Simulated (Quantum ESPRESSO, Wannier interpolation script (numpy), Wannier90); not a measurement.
# Spin Hall response of Zr, part 2 of 2

How well does Zr turn a charge current into a spin current?

Quantum ESPRESSO and Wannier90; PBE, plane waves, spinors with spin–orbit coupling; Wannier interpolation.

So far. Step 2 (SCF on spinors): The run, held to time reversal, converged; its Fermi energy lies at 14.16 eV on this program's zero.

### Step 7. Check of the interpolation

Level of this step: PBE plane-wave DFT on spinors with spin-orbit coupling, PseudoDojo norm-conserving fully relativistic potentials; Wannier interpolation (Wannier90).

Before any sum the model is held against the path.

w.win reads:

```
(the same file with)
geninterp = true
```

Launch:

```sh
OMP_NUM_THREADS=1 postw90.x w > geninterp.out
```

Output:

```text
[excerpt: banners, tables of k-points and intermediate centres left out]
                                    SYSTEM
                                    ------
                              Lattice Vectors (Ang)
                    a_1     3.232000   0.000000   0.000000
                    a_2    -1.616000   2.798994   0.000000
                    a_3     0.000000   0.000000   5.147000
                   Unit Cell Volume:      46.56156  (Ang^3)
                        Reciprocal-Space Vectors (Ang^-1)
                    b_1     1.944055   1.122401  -0.000000
                    b_2     0.000000   2.244801   0.000000
                    b_3     0.000000  -0.000000   1.220747
 *----------------------------------------------------------------------------*
 |   Site       Fractional Coordinate          Cartesian Coordinate (Ang)     |
 +----------------------------------------------------------------------------+
 | zr   1   0.33333   0.66667   0.25000   |   -0.00000   1.86600   1.28675    |
 | zr   2   0.66667   0.33333   0.75000   |    1.61600   0.93300   3.86025    |
 *----------------------------------------------------------------------------*
 *-------------------------------- POSTW90 -----------------------------------*
 |  Number of Wannier Functions               :                36             |
 |  Number of electrons per state             :                 1             |
 |  Scissor shift applied to conduction bands :             0.000             |
 |  Number of valence bands                   :       not defined             |
 |  Fermi energy (eV)                         :             0.000             |
 |  Output verbosity (1=low, 5=high)          :                 1             |
 |  Timing Level (1=low, 5=high)              :                 1             |
[... cut ...]
 *----------------------------------------------------------------------------*
 *----------------------------------------------------------------------------*
 *------------------------Generic Band Interpolation--------------------------*
 |  Compute Properties at given k-points      :                 T             |
 |  Calculate band gradients                  :                 F             |
 |  Write data into a single file             :                 T             |
 *----------------------------------------------------------------------------*
 *---------------------------------- K-MESH ----------------------------------*
 +----------------------------------------------------------------------------+
 |                    Distance to Nearest-Neighbour Shells                    |
 |                    ------------------------------------                    |
 |          Shell             Distance (Ang^-1)          Multiplicity         |
 |          -----             -----------------          ------------         |
 +----------------------------------------------------------------------------+
 | The b-vectors are chosen automatically                                     |
 | The following shells are used:                       1,  2                 |
 +----------------------------------------------------------------------------+
 |                        Shell   # Nearest-Neighbours                        |
 |                        -----   --------------------                        |
 |                          1               2                                 |
 |                          2               6                                 |
 +----------------------------------------------------------------------------+
 | Completeness relation is fully satisfied [Eq. (B1), PRB 56, 12847 (1997)]  |
 +----------------------------------------------------------------------------+
 |                  b_k Vectors (Ang^-1) and Weights (Ang^2)                  |
 |                  ----------------------------------------                  |
 |            No.         b_k(x)      b_k(y)      b_k(z)        w_b           |
 |            ---        --------------------------------     --------        |
 +----------------------------------------------------------------------------+
 |                           b_k Directions (Ang^-1)                          |
 |                           -----------------------                          |
 |            No.           x           y           z                         |
 |            ---        --------------------------------                     |
 +----------------------------------------------------------------------------+
 Reading restart information from file w.chk :
 written on   at 21:44:27 ... done
 *---------------------------------------------------------------------------*
 |                      Generic Band Interpolation routines                  |
 *---------------------------------------------------------------------------*
 |                                All done.                                  |
 *---------------------------------------------------------------------------*
 *===========================================================================*
 *===========================================================================*
 All done: postw90 exiting
```

Hardware: 1 MPI rank of Intel Xeon Platinum 8488C (Sapphire Rapids), shared host.

Wannier model against the run's bands. Electronic bands along the path, in eV, zero at the Fermi level; # counts the bands kept:

```csv
point,#5,#6,#7,#8,#9,#10,#11,#12
Γ,0.77,0.77,0.87,0.87,0.97,0.97,1.13,1.13
halfway,-0.95,-0.95,-0.59,-0.59,0.65,0.66,1.13,1.14
M,-2.17,-2.16,-0.29,-0.28,0.48,0.48,0.74,0.74
halfway,-2.05,-2.05,-0.64,-0.64,0.25,0.25,0.59,0.59
K,-1.36,-1.36,-1.18,-1.18,0.19,0.19,0.23,0.23
halfway,-1.19,-1.19,-1.04,-1.04,0.50,0.51,0.63,0.63
Γ,0.77,0.77,0.87,0.87,0.97,0.97,1.13,1.13
halfway,0.36,0.36,0.59,0.59,0.61,0.61,0.69,0.70
A,0.00,0.00,0.04,0.04,0.68,0.68,0.68,0.69
halfway,-0.78,-0.78,-0.77,-0.77,0.40,0.40,0.41,0.42
L,-1.11,-1.10,-1.10,-1.10,1.58,1.59,1.59,1.59
```

The same for DFT:

```csv
point,#5,#6,#7,#8,#9,#10,#11,#12
Γ,0.77,0.77,0.87,0.87,0.97,0.97,1.13,1.13
M,-2.18,-2.18,-0.26,-0.26,0.49,0.49,0.74,0.74
K,-1.36,-1.36,-1.18,-1.18,0.21,0.21,0.24,0.24
Γ,0.77,0.77,0.87,0.87,0.97,0.97,1.13,1.13
A,0.00,0.00,0.00,0.00,0.69,0.69,0.69,0.69
L,-1.09,-1.09,-1.09,-1.09,1.58,1.58,1.58,1.58
```

Read from the output:

- miss along the path near the Fermi energy, r.m.s.: 0.0089 eV
- miss along the path near the Fermi energy, largest: 0.038 eV

### Step 8. Berry-phase sums

Now the model is summed over the zone. Several meshes show the convergence; the finer ones use the symmetry of the state to skip equivalent points.

A script takes Wannier90's subspace and gauge as they are, with no iterations of its own, and reads the exact spin matrices. Pairs of states closer than 0.02 eV are damped in the spin and orbital sums (the key broadening serves the optics alone). Meshes are rounded to multiples of the Wannier mesh, and the results are averaged over the point group, which imposes its zeros and equalities. The key l_leaves_out drops the listed p shells from the orbital operator. 

berry.in reads:

```
seed = w
model = wannier90
reduce_mesh = true
fermi_energy = 14.16355
temperature = 300
threads = 4
electrons = 8
meshes = 25 25 15  60 60 36  85 85 51
outer_window = 8.28 47.29
frozen_window = 8.28 17.16
l_leaves_out = 2 5  # p shells of the metals
broadening = 0.1
```

Launch:

```sh
python berry.py berry.in
```

Output:

```text
Wannier interpolation of Berry-phase quantities

 bands 74, functions 36, k-points 75 (5 5 3), neighbours 8
 states in the outer window: 68 to 72; frozen: 14 to 20
 subspace: Omega_I = 41.6752 A^2 [...]; least singular value of the projections 3.62e-02; [...]; share on the trial orbitals 0.9650
 total spread 53.8404 A^2
   n      centre (A)                     spread (A^2)
   1   -0.0052    1.2049    0.8248     1.5071
   2   -0.0047    1.2050    0.8251     1.5078
   3   -0.1927    2.1698    1.9639     1.5766
   4   -0.2051    2.1698    1.9615     1.5739
   5   -0.8092    1.9987    1.0531     1.5842
   6   -0.8072    1.9963    1.0509     1.5838
[...]
sums are averaged over 48 operations of the point group (24 with time reversal)
 Fermi level of the model for 8 electrons at 300 K: 14.1396 eV (-24 meV from the typed one)
 model ready after 8 s

 anomalous Hall conductivity at the Fermi level (S/cm)
   mesh            T = 0: yz          zx          xy    |  T: yz          zx          xy       seconds   points summed
   25   25   15          0.0         0.0         0.0  |         0.0         0.0         0.0       7.5      9375
   60   60   36          0.0         0.0         0.0  |         0.0         0.0         0.0       8.0      9975
   85   85   51          0.0         0.0         0.0  |         0.0         0.0         0.0      20.8     22275
 mesh 25 25 15: spin Hall z:xy x:yz y:zx    -251.9     -29.0      -4.8; orbital    2258.4    5621.0    5278.4; Nernst   0.000   0.000   0.000
 mesh 60 60 36: spin Hall z:xy x:yz y:zx    -254.9     -36.5      -9.5; orbital    2281.8    5616.3    5314.6; Nernst   0.000   0.000   0.000
 mesh 85 85 51: spin Hall z:xy x:yz y:zx    -262.3     -34.7     -10.1; orbital    2275.1    5606.8    5310.1; Nernst   0.000   0.000   0.000
 largest part removed by the averaging on the shifted mesh 25 25 15 (noise of model and mesh): ahc 4, shc 10, ohc 153

 at the Fermi level, T = 300 K: states below 8.000, density of states 1.861 /eV a cell
[...]
plasma energies xx yy zz (eV):    3.892    3.892    4.162
[...]
spin Hall conductivity ((hbar/e) S/cm); rows current, columns field
   x         0.0        0.0        0.0
             0.0        0.0      -34.7
             0.0       10.1        0.0
   y         0.0        0.0       34.7
             0.0        0.0        0.0
           -10.1        0.0        0.0
   z         0.0     -262.3        0.0
           262.3        0.0        0.0
             0.0        0.0        0.0
 orbital (atom-centred) Hall conductivity ((hbar/e) S/cm); rows current, columns field
   x         0.0        0.0        0.0
             0.0        0.0     5606.8
             0.0    -5310.1        0.0
   y         0.0        0.0    -5606.8
             0.0        0.0        0.0
          5310.1        0.0        0.0
   z         0.0     2275.1        0.0
         -2275.1        0.0        0.0
             0.0        0.0        0.0
[...]
done after 44 s
```

Run time: 45 s. Hardware: 4 threads; peak memory 0.41 GiB; 2.6 min of CPU time.

Counting electrons on the dense mesh moves the Fermi energy by -24 meV from the typed one; the mesh and smearing of the self-consistent run and the miss of the model all enter. All sums of the script use the moved value.

The model follows the run's bands within 1.5 eV of the Fermi energy to 8.9 meV r.m.s. and 38 meV at worst, inside the 50 and 400 meV that were set as limits.

On the meshes from coarse to fine the spin Hall component z:xy at 300 K reads -252, -255 and -262 (hbar/e) S/cm. The last step changes it by about 3 %, so at the Fermi energy the sum has settled for this model.

T = 300 K, mesh [85, 85, 51]. Table of spin Hall conductivity by shift of the Fermi energy, zero at the neutral filling; values in (hbar/e) S/cm:

```csv
shift of the Fermi energy (eV),z:xy,x:yz,y:zx
-1.50,229,266,278
-1.35,336,183,198
-1.20,264,326,328
-1.05,232,195,193
-0.95,207,83.9,78
-0.80,219,41.5,32.2
-0.65,104,2.3,14.7
-0.50,-46.7,16.3,18.4
-0.35,-84.3,130,134
-0.20,-104,15,16
-0.05,-340,-16.7,-8.3
0.00,-262,-34.7,-10.1
0.05,-160,-51.8,-10.7
0.20,320,-94.7,10
0.35,60.1,-136,-104
0.50,-87.4,-201,-202
0.65,-456,-368,-392
0.80,-590,-580,-613
0.95,-286,-482,-500
1.05,-222,-391,-424
1.20,-78.5,-325,-381
1.35,-254,-252,-359
1.50,-327,-274,-350
```

### Step 9. Spin Hall conductivity by postw90

postw90 gives one component by its own formula, as a check of size and sign.

w.win reads:

```
(the same file with)
berry = true
berry_task = shc
shc_method = qiao
berry_kmesh = 20 20 12
shc_alpha = 1
shc_beta = 2
shc_gamma = 3
kubo_adpt_smr = false
kubo_smr_fixed_en_width = 0.1
fermi_energy_min = 13.1636
fermi_energy_max = 15.1636
fermi_energy_step = 0.1
```

Launch:

```sh
OMP_NUM_THREADS=1 mpirun -n 4 postw90.x w > shc.out
```

Output:

```text
[excerpt: banners, tables of k-points and intermediate centres left out]
                                    SYSTEM
                                    ------
                              Lattice Vectors (Ang)
                    a_1     3.232000   0.000000   0.000000
                    a_2    -1.616000   2.798994   0.000000
                    a_3     0.000000   0.000000   5.147000
                   Unit Cell Volume:      46.56156  (Ang^3)
                        Reciprocal-Space Vectors (Ang^-1)
                    b_1     1.944055   1.122401  -0.000000
                    b_2     0.000000   2.244801   0.000000
                    b_3     0.000000  -0.000000   1.220747
 *----------------------------------------------------------------------------*
 |   Site       Fractional Coordinate          Cartesian Coordinate (Ang)     |
 +----------------------------------------------------------------------------+
 | zr   1   0.33333   0.66667   0.25000   |   -0.00000   1.86600   1.28675    |
 | zr   2   0.66667   0.33333   0.75000   |    1.61600   0.93300   3.86025    |
 *----------------------------------------------------------------------------*
 *-------------------------------- POSTW90 -----------------------------------*
 |  Number of Wannier Functions               :                36             |
 |  Number of electrons per state             :                 1             |
 |  Scissor shift applied to conduction bands :             0.000             |
 |  Number of valence bands                   :       not defined             |
 |  Fermi energy     :      21 steps from   13.164 to   15.164 eV             |
 |  Output verbosity (1=low, 5=high)          :                 1             |
 |  Timing Level (1=low, 5=high)              :                 1             |
[... cut ...]
 +----------------------------------------------------------------------------+
 | Completeness relation is fully satisfied [Eq. (B1), PRB 56, 12847 (1997)]  |
 +----------------------------------------------------------------------------+
 |                  b_k Vectors (Ang^-1) and Weights (Ang^2)                  |
 |                  ----------------------------------------                  |
 |            No.         b_k(x)      b_k(y)      b_k(z)        w_b           |
 |            ---        --------------------------------     --------        |
 +----------------------------------------------------------------------------+
 |                           b_k Directions (Ang^-1)                          |
 |                           -----------------------                          |
 |            No.           x           y           z                         |
 |            ---        --------------------------------                     |
 +----------------------------------------------------------------------------+
 Reading restart information from file w.chk :
 written on   at 21:44:27 ... done
 Reading overlaps from w.mmn in get_AA_R
 Reading spin matrices from w.spn in get_SS_R : Created
 Reading spin matrices from w.spn in get_SHC_R : Created
 Reading overlaps from w.mmn in get_SHC_R
 Properties calculated in module  b e r r y
   * Spin Hall Conductivity
     Qiao's SHC (Phys.Rev.B 98.214402)
     Fermi energy scan
 Calculation started
   k-points       wall      diff
 Interpolation grid: 20 20 12
 Using fixed smearing
       fixed smearing width    0.100 eV
 Output data files related to Spin Hall conductivity:
   * w-shc-fermiscan.dat
 All done: postw90 exiting
```

T = 0 K, mesh [20, 20, 12]. The spin Hall conductivity, z:xy by shift of the Fermi energy, zero at the Fermi energy typed for the model:

```csv
shift of the Fermi energy (eV),"spin Hall conductivity, z:xy ((hbar/e) S/cm)"
-1.000,33.8
-0.900,47.7
-0.800,74.8
-0.700,70.3
-0.600,-2.5
-0.500,-12.5
-0.400,-39.8
-0.300,-63.4
-0.200,-59.1
-0.100,-242
0.000,-218
0.100,-54.8
0.200,308
0.300,42.3
0.400,-19.8
0.500,-83.3
0.600,-330
0.700,-437
0.800,-448
0.900,-231
1.000,-274
```

The scan is centred on the Fermi energy typed for the model. At zero temperature and on this coarse mesh it is a rough check: at zero shift it gives -218, and the dense sum at 300 K gave -262 for this component, at a Fermi energy moved by -24 meV. The two also damp close pairs of states differently (0.1 and 0.02 eV), which matters where spin–orbit splittings are that small.

### Step 10. By hand

The volume an atom is 23.28 Å³, and its cube root, d = 2.86 Å, serves as a length scale. One conductance quantum over that length gives (e²/h)/d = 3.874×10⁻⁵ S / 2.86×10⁻⁸ cm = 1355 S/cm. The computed -262 (ħ/e) × S/cm is -0.19 of that. For a sample with a resistivity of 50 μΩ cm (σ = 2×10⁴ S/cm, a value assumed for the example) the spin Hall angle, θ = (2e/ħ) σ_s/σ, would be 2 × -262/20000 = -2.6 %; authors who leave out the factor 2 quote half of that.

### Step 11. Summary of results

| Item | Value |
| --- | --- |
| spin Hall conductivity z:xy (spin:current,field) at 300 K | -262 (hbar/e) S/cm |
| Wannier functions | 36, miss along the path 8.9 meV r.m.s. near the Fermi energy |

**Reading.** The spin Hall conductivity z:xy is -262 (hbar/e) S/cm. Within ±1.0 eV this spin Hall component is largest in size, about -608, with the Fermi energy shifted by 0.75 eV, and it changes sign in that range; away from zero shift the mesh wasn't checked. Along the transition series the intrinsic spin Hall conductivity tends to be negative up to about seven s and d electrons an atom and positive beyond, following the sign of L·S. This crystal has 4, and its sign follows the trend. Only the intrinsic part is computed; wherever there are carriers, scattering adds side-jump and skew parts of either sign.

[Logs and program files are shortened in this print: banners, set-up blocks, solver, clock and traceback lines can be left out without a mark of their own.]

[Logs are printed without paths, hosts, clocks, repeated set-up lines and the standing remarks that a program may print on its own settings, such as how far it seeks lower states.]

[Hosts, paths, dates, database ids (printed as entryN), source tags and the programs' standing remarks are cut or masked in the printed files.]

[Where a cell is said to come from a database of computed structures, the database is the Materials Project.]

[Lattice constants of own cells that a recipe calls measured were typed without a cited source.]

[This study's Quantum ESPRESSO runs used version 7.5.]
